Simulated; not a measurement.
# Levels of theory for the phonons of Ba (P4/mmm, 1 atom in the cell), part 2 of 3

Aim: how much do the phonons of Ba (P4/mmm, 1 atom in the cell) hang on the functional and the potentials, and what does each cost?

DFT PBEsol, scalar-relativistic, plane waves, PAW (the session's first sound run).

So far. Step 3 (Relaxing to small forces for the phonons): The forces vanish by symmetry and the pressure is 0.000 GPa, within the tolerances set. The cell now holds 55.58 Å³/atom. Within 0.01 Å the structure now has space group Pm-3m, not the P4/mmm of the start.

This is not the structure that Ba takes at ambient pressure and room temperature (bcc); it is a model or a phase of other conditions.

## (4) Phonons at this level, cutoff 420 eV, task phonons by linear response

Phonons at the base level, against which the other rungs are read.

input.yaml reads:

```yaml
crystal:
  lattice:
    - [3.8163539167, 0.0, 0.0]
    - [0.0, 3.8163539167, 0.0]
    - [0.0, 0.0, 3.816420099]
  atoms:
    - { symbol: Ba, position: [0.5, 0.5, 0.5] }
kpoints:
  mp_grid: { grid: [10, 10, 10] }
hamiltonian:
  xc: pbesol
scf:
  occupations: { method: methfessel_paxton, width: 0.15 }
output:
  eigenvalues: true
phonons:
  method: dfpt
  qmesh: [2, 2, 2]
  temperatures: { t_max: 1000, t_step: 50 }
  qpath:
    path:
      - [[0.0, 0.0, 0.0], [0.0, 0.49999711, 0.0], [0.49999711, 0.49999711, 0.0], [0.0, 0.0, 0.0], [0.49999711, 0.49999711, 0.50000578], [0.0, 0.49999711, 0.0]]
      - [[0.49999711, 0.49999711, 0.50000578], [0.49999711, 0.49999711, 0.0]]
    npoints: 10
```

The run is started by

```bash
$ dft run input.yaml --threads 4 --pin off --max-ram 7168MiB --backend cpu --events-out ev --progress --plain --runs-dir out
```

Numbers of over 12 decimals in the logs are rounded to 6 here.

Log:

```text
Warning: 32 symmetry operations that the atoms keep within the bar at which the run's group was sought (crystal.symmetry.tolerance 1.0e-5, or twice it) were not taken beside the 16 unitary ones that the detection took (of a slab, those that keep its plane). If the more symmetric cell is meant, write the vectors of crystal.lattice to more decimals, or, with the positions in fractional coordinates, give it by lengths a [...]
[...]
Crystal: 1 atoms, lattice volume = 55.584 Å³
Basis set: ecut = 420 eV, 1045 PW (Γ), exchange–correlation on 54×54×54 points (8 copies of the dense FFT grid, shifted against one another)
Bands: 9, of which v1, the nominal top of the filled ones, is band 5 counted from 1 (4 counted from 0)
Symmetry: 16 space group operations
k-points: 126 of 1000
[...]
SCF iter   1: F=—  HF=-5862.315386 eV  |F-HF|=—  |Δ(HF+E_count)|=         —  Δρ=1.94e-3  dr2=3.96e-3  ethr=1.77e-3  ⟨swp⟩=7.1  Hψ=10524  notcnv=0
[...]
SCF iter   9: F=-5862.314637 eV  HF=-5862.314637 eV  |F-HF|=2.73e-12  |Δ(HF+E_count)|=  7.64e-11  S|Δr|=    0.00e0  Δρ=7.64e-8  dr2=5.06e-12  ethr=1.00e-12  ⟨swp⟩=5.0  Hψ=5969  notcnv=0
SCF 1 converged in 9 iterations: F = -5862.314637 eV  dr2 = 5.06e-12
[...]
NSCF: frozen V_eff on 126 k-points
WARN: eigensolver did not converge in 2 slots of this pass, the one above among them; of largest residual over every band (k=0): 1 band(s) unlocked (lowest unlocked band 8, counted from 0; max residual 2.38e-5 eV among the unlocked bands, 2.38e-5 eV over every band); of lowest unlocked band (k=0): band 8
[...]
DFPT response loops at q = (0, 0, 0) (fractional): preconditioner auto → Kerker (q_TF=auto, 2.050 Å⁻¹) (partly filled bands, converged f_vac=0.000); β = 1.00, the filter's whole step (`scf.mixing.beta` (0.50) is not read by the response loops under this deck's `scf.mixing.preconditioner`; to damp them name `kerker` or `kerker_dos`, under which they read `scf.mixing.beta`, and type it under 1.00, their step now; both keys bind the ground state too); Broyden in place of MSR1
[...]
SCF converged after 9 iterations
[...]
Free energy (F): -5862.314637 eV
[...]
Internal energy: -5862.314292 eV  (E = F + TS)
E sigma→0 (E₀):  -5862.314550 eV
Entropy (-TS):   -0.000345 eV (-0.345 meV/atom)
Fermi energy:    6.642796 eV
[...]
--- Band table (eV; the first three rows and the last of 126) ---
[...]
--- Phonons (Γ-DFPT): 2 representative perturbations + reference (Σ response iterations 6) ---
  ASR residual: 8.474e-5 → 0.000e0 eV/Å²; symmetrization residual: 2.132e-13 eV/Å²
  ASR residual per site (eV/Å²): 8.47e-5
  Γ frequencies (cm⁻¹): 0.00 0.00 0.00
--- Phonons (arbitrary-q DFPT): 6 irreducible q on the 2×2×2 mesh ---
  q = [0.0000, 0.0000, 0.0000] (star 1, of the zone-centre solve; hermiticity 4.55e-12, symmetrization 2.52e-9): 0.00 0.00 0.00
  q = [0.0000, 0.0000, -0.5000] (star 1, 2 solved perturbations in 342 linear systems a pass and spin channel, the states on 216 of 1000 k-point pairs; hermiticity 3.85e-14, symmetrization 1.41e-13): -29.82 -29.82 74.86
  q = [0.0000, -0.5000, 0.0000] (star 2, 3 solved perturbations on 216 of 1000 k-point pairs; hermiticity 3.55e-14, symmetrization 6.47e-15): -29.82 -29.82 74.87
[...]
sum rule: each row above includes the acoustic sum rule's correction from the zone centre's row sums; it moved no ω² by more than (0.41 cm⁻¹)²
  mesh force constants: q→R imaginary residual 0.00e0; ASR residual 8.474e-5 → 0.000e0 eV/Å²; symmetrization residual 4.441e-16 eV/Å²
  interpolated dispersion: 62 rows × 3 modes
  density of states and harmonic sums: on the 16×16×16 q-mesh, interpolated from the force constants of a 2×2×2 supercell (no non-analytic term)
  largest difference from the sums on the solved wave vectors: F 2.18e-1 eV, S 2.77e-4 and C_V 6.22e-5 eV/K
  zero-point energy: 0.006529 eV/cell   skipped modes (ω ≤ 0): 353, of them read as no rigid motion or as one in doubt: 350 (8.079e-1 modes/cell left out, lowest -45.87 cm⁻¹)   left out of the sums: 2.70e-1 of the cell's modes: C_V's classical limit lies that fraction below 3 k_B per atom; for a crystal, a wire or a layer, F and S can be off by more, and a phonons.interpolated_qmesh denser along its periods is the remedy for the sampling
```

The job ended after 56 s (4 threads of Arm Neoverse V1, shared host; peak memory 0.63 GiB; 2.1 min of CPU time).

This step gave:

| Quantity | Value |
| --- | --- |
| sum-rule residual before enforcement | 8.47e-5 eV/Å² |
| lowest frequency on the path | -45.87 cm⁻¹ |
| highest frequency on the path or at a solved wavevector | 74.9 cm⁻¹ |
| lowest mode on the q mesh (acoustic modes at Γ apart) | -45.87 cm⁻¹ |

Interpolated from a 2×2×2 q mesh, rough between the solved points. Phonon branches along the path, in cm⁻¹:

```csv
point,branch 1,branch 2,branch 3
Γ,0,0,0
halfway,-21,-21,53
X,-30,-30,75
halfway,-39,46,73
M,-46,71,71
halfway,-31,49,49
Γ,0,0,0
halfway,42,42,42
R,44,44,44
halfway,32,32,66
X,-30,-30,75
jump to R,44,44,44
halfway,-9,59,59
M,-46,71,71
```

The phonon branches as a text plot (rows in cm⁻¹):

```
     72 |      **********                            *****      *
     67 |     *       *  *                          *         **
     62 |    *       *    *                        *
     57 |                  **                     *         **
     52 |   *       *                            *         *
     47 |                    *           ****   *         *
     42 |                     *         *    ******       *
     37 |                              *           *
     32 |  *       *           *                    *      *
     27 |                            **
     22 | *                     *                    *      *
     17 |         *                 *
     12 |*                       * *
      7 |
      2 |                         *                   *
     -3 |*
     -8 | *                      *                           *
    -13 |  *                    *
    -18 |                      *
    -23 |   **                *                        *
    -28 |     ****                                      **
    -33 |         *          *                                *
    -38 |          *      ***
    -43 |           ******                                     **
         Γ      X      M          Γ            R        X|R     M
```

Acoustic zeros apart, the lowest mode solved is imaginary, 45.9i cm⁻¹, so the energy falls along it.

## (5) Relaxation at the next level, cutoff 420 eV, level LDA, PAW

LDA is the simplest rung. It overbinds, so a smaller cell is to be expected. The cell is relaxed at this level first, starting from the base cell; the level goes from PBEsol, PAW to LDA, PAW.

This step: DFT LDA, scalar-relativistic, plane waves, PAW.

input.yaml, the sections that differ from step 4:

```yaml
hamiltonian:
  xc: lda
output:
  forces: true
  stress: true
  eigenvalues: true
relax:
  adjacent_minimum: "off"
  f_tol: 0.001
  max_steps: 60
  cell: { stress_tol: 0.01 }
# crystal, kpoints, scf: as in step 4
# phonons: removed
```

Log:

```text
[...]
Crystal: 1 atoms, lattice volume = 55.584 Å³
Basis set: ecut = 420 eV, 1045 PW (Γ)
Bands: 9, of which v1, the nominal top of the filled ones, is band 5 counted from 1 (4 counted from 0)
Symmetry: 16 space group operations
[...]
k-points: 126 of 1000
[...]
0.000000      -0.001419       0.000000
        0.000000       0.000000      -0.001441
  P = ⅓ Tr σ = -0.0014 GPa (-0.014 kbar)
--- Band table (eV; the first three rows and the last of 126) ---
[...]
--- Relaxed structure (4 steps of the walk, 4 accepted, 1 SCFs on fresh bases) ---
[...]
cell:  # Å, volume = 51.3339 Å³
    - [3.716504, 0.0, 0.0]
    - [0.0, 3.716504, 0.0]
    - [0.0, 0.0, 3.716506]
  atoms:
    - { symbol: Ba, position: [0.5, 0.5, 0.5] }
[key lines of the parts left out:]
SCF converged after 6 iterations
Free energy (F): -5779.299676 eV
Fermi energy:    7.179151 eV
```

It took 9.8 s on 4 threads; peak memory 0.39 GiB.

The steps of the relaxation:

```csv
step,energy less that of the first step (eV),largest force component (eV/Å),pressure (GPa),volume (Å³)
1,0.0000,0.0000,-0.69,55.58
2,-0.0047,0.0000,-0.51,54.36
3,-0.0096,0.0000,0.03,51.17
4,-0.0097,0.0000,0.00,51.33
5*,-0.0096,0.0000,0.00,51.33
```

Relaxation steps marked * repeat the geometry before them on a plane-wave basis chosen anew for their cell, so energy and pressure can jump there.

```csv
"conventional cell, symmetrised",before,after,change
a (Å),3.816,3.717,-2.6 %
b (Å),3.816,3.717,-2.6 %
c (Å),3.816,3.717,-2.6 %
volume (Å³/atom),55.58,51.33,-7.6 %
```

The relaxed structure:

```
Ba
1.0
     3.71650    0.00000    0.00000
     0.00000    3.71650    0.00000
     0.00000    0.00000    3.71651
Ba
1
Direct
  0.50000 0.50000 0.50000
```

Numbers from this step:

| Property | Result |
| --- | --- |
| pressure | -0.001426 GPa |
| volume per atom | 51.33 Å³ |

The volume is 51.33 Å³/atom, -7.6 % against the base level.

The cell shrank by 7.6 % in volume.

## (6) Phonons at this level, cutoff 420 eV, task phonons by linear response (run 2)

Phonons at this level's own cell.

input.yaml reads:

```yaml
crystal:
  lattice:
    - [3.716503783, 0.0, 0.0]
    - [0.0, 3.716503783, 0.0]
    - [0.0, 0.0, 3.7165064828]
  atoms:
    - { symbol: Ba, position: [0.5, 0.5, 0.5] }
kpoints:
  mp_grid: { grid: [10, 10, 10] }
hamiltonian:
  xc: lda
scf:
  occupations: { method: methfessel_paxton, width: 0.15 }
output:
  eigenvalues: true
phonons:
  method: dfpt
  qmesh: [2, 2, 2]
  temperatures: { t_max: 1000, t_step: 50 }
  qpath:
    path:
      - [[0.0, 0.0, 0.0], [0.0, 0.49999988, 0.0], [0.49999988, 0.49999988, 0.0], [0.0, 0.0, 0.0], [0.49999988, 0.49999988, 0.50000024], [0.0, 0.49999988, 0.0]]
      - [[0.49999988, 0.49999988, 0.50000024], [0.49999988, 0.49999988, 0.0]]
    npoints: 10
```

Log:

```text
Warning: crystal.lattice, of which some number shows no typed digit to judge by, misses the space group found at crystal.symmetry.tolerance 1.0e-5 by more than rounding, which is why this is a warning: the operation that it misses by the most changes a squared length by the fraction 1.45e-6, and from 1e-6 on that is taken for a strain and not for rounding. The run uses the lattice that is a stretch of the typed one,  [...]
[...]
ASR residual: 8.883e-5 → 0.000e0 eV/Å²; symmetrization residual: 1.217e-12 eV/Å²
  ASR residual per site (eV/Å²): 8.88e-5
  Γ frequencies (cm⁻¹): 0.00 0.00 0.00
--- Phonons (arbitrary-q DFPT): 4 irreducible q on the 2×2×2 mesh ---
[...]
q = [-0.5000, -0.5000, -0.5000] (star 1, 1 solved perturbation on 126 of 1000 k-point pairs; hermiticity 2.38e-12, symmetrization 2.13e-12): 27.76 27.76 27.76
[...]
interpolated dispersion: 62 rows × 3 modes
[...]
[key lines of the parts left out:]
SCF converged after 8 iterations
Free energy (F): -5779.299676 eV
Fermi energy:    7.179152 eV
```

Wall time 21 s (4 threads); peak memory 0.6 GiB; 48 s of CPU time.

The highest frequency on the path or at a solved wavevector is 71.8 cm⁻¹, -3.1 cm⁻¹ against the base run, at a volume -7.6 % from the base. Acoustic zeros apart, the lowest mode solved is imaginary, 46.3i cm⁻¹, so the energy falls along it.

## (7) Relaxation at the next level, cutoff 500 eV, level r2SCAN+rVV10, PAW

The meta-GGA r2SCAN uses the kinetic energy density and often gives cells nearer experiment than a GGA. The rVV10 kernel adds long-range dispersion to the meta-GGA, which matters where layers or molecules are weakly bound. The cell is relaxed at this level first, starting from the base cell; the level goes from PBEsol, PAW to r2SCAN+rVV10, PAW, with a cutoff of 500 eV. More than one thing changes, so a shift can't be laid on one alone.

This step: DFT r2SCAN+rVV10, scalar-relativistic, plane waves, PAW.

input.yaml, the sections that differ from step 6:

```yaml
crystal:
  lattice:
    - [3.8163539167, 0.0, 0.0]
    - [0.0, 3.8163539167, 0.0]
    - [0.0, 0.0, 3.816420099]
  atoms:
    - { symbol: Ba, position: [0.5, 0.5, 0.5] }
hamiltonian:
  xc: r2scan
  dispersion: rvv10
output:
  forces: true
  stress: true
  eigenvalues: true
relax:
  adjacent_minimum: "off"
  f_tol: 0.001
  max_steps: 60
  cell: { stress_tol: 0.01 }
# kpoints, scf: as in step 6
# phonons: removed
```

Log:

```text
[...]
Crystal: 1 atoms, lattice volume = 55.584 Å³
Basis set: ecut = 500 eV, 1365 PW (Γ), exchange–correlation on 128×128×128 points (64 copies of the dense FFT grid, shifted against one another)
Bands: 9, of which v1, the nominal top of the filled ones, is band 5 counted from 1 (4 counted from 0)
Symmetry: 16 space group operations
[...]
0.000000       0.003349       0.000000
        0.000000       0.000000       0.003049
  P = ⅓ Tr σ = 0.0032 GPa (0.032 kbar)
--- Band table (eV; the first three rows and the last of 126) ---
[...]
--- Relaxed structure (3 steps of the walk, 3 accepted, 1 SCFs on fresh bases) ---
[...]
cell:  # Å, volume = 57.2959 Å³
    - [3.855136, 0, 0.0]
    - [0, 3.855136, 0.0]
    - [0.0, 0.0, 3.855174]
  atoms:
    - { symbol: Ba, position: [0.5, 0.5, 0.500000] }
[key lines of the parts left out:]
SCF converged after 5 iterations
Free energy (F): -5962.016467 eV
Fermi energy:    6.569059 eV
```

Elapsed: 24 s, on 4 threads; peak memory 0.58 GiB; 63 s of CPU time.

Relaxation path:

```csv
step,energy less that of the first step (eV),largest force component (eV/Å),pressure (GPa),volume (Å³)
1,0.0000,0.0000,0.27,55.58
2,-0.0007,0.0000,0.19,56.06
3,-0.0014,0.0000,0.00,57.30
4*,-0.0014,0.0000,0.00,57.30
```

Relaxation steps marked * repeat the geometry before them on a plane-wave basis chosen anew for their cell, so energy and pressure can jump there.

```csv
"conventional cell, symmetrised",before,after,change
a (Å),3.816,3.855,+1.0 %
b (Å),3.816,3.855,+1.0 %
c (Å),3.816,3.855,+1.0 %
volume (Å³/atom),55.58,57.30,+3.1 %
```

Final coordinates:

```cif
data_structure
_symmetry_space_group_name_H-M 'P 1'
_symmetry_Int_Tables_number 1
_cell_length_a 3.8551
_cell_length_b 3.8551
_cell_length_c 3.8552
_cell_angle_alpha 90.000
_cell_angle_beta 90.000
_cell_angle_gamma 90.000
_cell_volume 57.30
loop_
_atom_site_label
_atom_site_type_symbol
_atom_site_fract_x
_atom_site_fract_y
_atom_site_fract_z
_atom_site_occupancy
Ba1 Ba 0.50000 0.50000 0.50000 1
```

The volume is 57.30 Å³/atom, +3.1 % against the base level.

The cell grew by 3.1 % in volume.

## (8) Phonons at this level, cutoff 500 eV, task phonons by finite displacements

Phonons at this level's own cell. They come from finite displacements.

input.yaml, the sections that differ from step 7:

```yaml
crystal:
  lattice:
    - [3.85513638, 0.0, 0.0]
    - [0.0, 3.85513638, 0.0]
    - [0.0, 0.0, 3.8551737371]
  atoms:
    - { symbol: Ba, position: [0.5, 0.5, 0.5] }
output:
  eigenvalues: true
phonons:
  method: fd
  qmesh: [2, 2, 2]
  temperatures: { t_max: 1000, t_step: 50 }
  qpath:
    path:
      - [[0.0, 0.0, 0.0], [0.0, 0.49999838, 0.0], [0.49999838, 0.49999838, 0.0], [0.0, 0.0, 0.0], [0.49999838, 0.49999838, 0.50000323], [0.0, 0.49999838, 0.0]]
      - [[0.49999838, 0.49999838, 0.50000323], [0.49999838, 0.49999838, 0.0]]
    npoints: 10
# kpoints, hamiltonian, scf: as in step 7
# relax: removed
```

Log:

```text
[...]
Crystal: 2 atoms, lattice volume = 114.592 Å³
Basis set: ecut = 500 eV, 2881 PW (Γ), exchange–correlation on 160×320×160 points (125 copies of the dense FFT grid, shifted against one another)
Bands: 16, of which v1, the nominal top of the filled ones, is band 10 counted from 1 (9 counted from 0)
Symmetry: 16 space group operations
k-points: 108 of 500
[...]
symmetry images taken by strict's conditions (phonons.symmetry_images: auto; settled by no image being taken that strict refuses)
[...]
q = [0.0000, 0.0000, 0.0000] (star 1, supercell 1; hermiticity 0.00e0, symmetrization 0.00e0): 0.00 0.00 0.00
[...]
joined force constants: q→R imaginary residual 0.00e0
[...]
[key lines of the parts left out:]
SCF converged after 2 iterations
Free energy (F): -11924.032934 eV
Fermi energy:    6.569060 eV
```

Wall time 4 min (4 threads); peak memory 1.3 GiB.

The highest frequency on the path or at a solved wavevector is 79.7 cm⁻¹, +4.8 cm⁻¹ against the base run, at a volume +3.1 % from the base. Acoustic zeros apart, the lowest mode solved is imaginary, 41.0i cm⁻¹, so the energy falls along it.

## (9) Relaxation at the next level, cutoff 770 eV, level PBEsol, PseudoDojo NC

Norm-conserving potentials of the PseudoDojo family are used (some regenerated from its inputs), which need a higher cutoff. With all else kept, this tests the treatment of the core. The cell is relaxed at this level first, starting from the base cell; the level goes from PBEsol, PAW to PBEsol, PseudoDojo NC, with a cutoff of 770 eV.

This step: DFT PBEsol, scalar-relativistic, plane waves, PseudoDojo norm-conserving pseudopotentials.

input.yaml, the sections that differ from step 8:

```yaml
crystal:
  lattice:
    - [3.8163539167, 0.0, 0.0]
    - [0.0, 3.8163539167, 0.0]
    - [0.0, 0.0, 3.816420099]
  atoms:
    - { symbol: Ba, position: [0.5, 0.5, 0.5] }
hamiltonian:
  xc: pbesol
  pseudopotentials: { kind: nc, accuracy: standard }
output:
  forces: true
  stress: true
  eigenvalues: true
relax:
  adjacent_minimum: "off"
  f_tol: 0.001
  max_steps: 60
  cell: { stress_tol: 0.01 }
# kpoints, scf: as in step 8
# phonons: removed
```

Log:

```text
[...]
Crystal: 1 atoms, lattice volume = 55.584 Å³
Basis set: ecut = 770 eV, 2721 PW (Γ), exchange–correlation on 72×72×72 points (8 copies of the dense FFT grid, shifted against one another)
Bands: 9, of which v1, the nominal top of the filled ones, is band 5 counted from 1 (4 counted from 0)
Symmetry: 16 space group operations
[...]
0.000000       0.000000      -0.005624
  P = ⅓ Tr σ = -0.0053 GPa (-0.053 kbar)
--- Band table (eV; the first three rows and the last of 126) ---
[...]
--- Relaxed structure (1 steps of the walk, 1 accepted, 1 SCFs on fresh bases) ---
[...]
cell:  # Å, volume = 55.5845 Å³
    - [3.8163539167, 0.0, 0.0]
    - [0.0, 3.8163539167, 0.0]
    - [0.0, 0.0, 3.816420099]
  atoms:
    - { symbol: Ba, position: [0.5, 0.5, 0.500000] }
[key lines of the parts left out:]
SCF converged after 5 iterations
Free energy (F): -761.689969 eV
Fermi energy:    6.690529 eV
```

It took 7.8 s on 4 threads; peak memory 0.45 GiB; 30 s of CPU time.

Little changed from the start: no atom moved by 0.005 Å and no cell edge by 0.1 %.

The volume is 55.58 Å³/atom, -0.0 % against the base level.

(Continued in part 3 of 3.)

[Logs are printed without paths, hosts, clocks, repeated set-up lines and the standing remarks that a program may print on its own settings, such as how far it seeks lower states.]

[Hosts, paths, dates, database ids (printed as entryN), source tags and the programs' standing remarks are cut or masked in the printed files.]
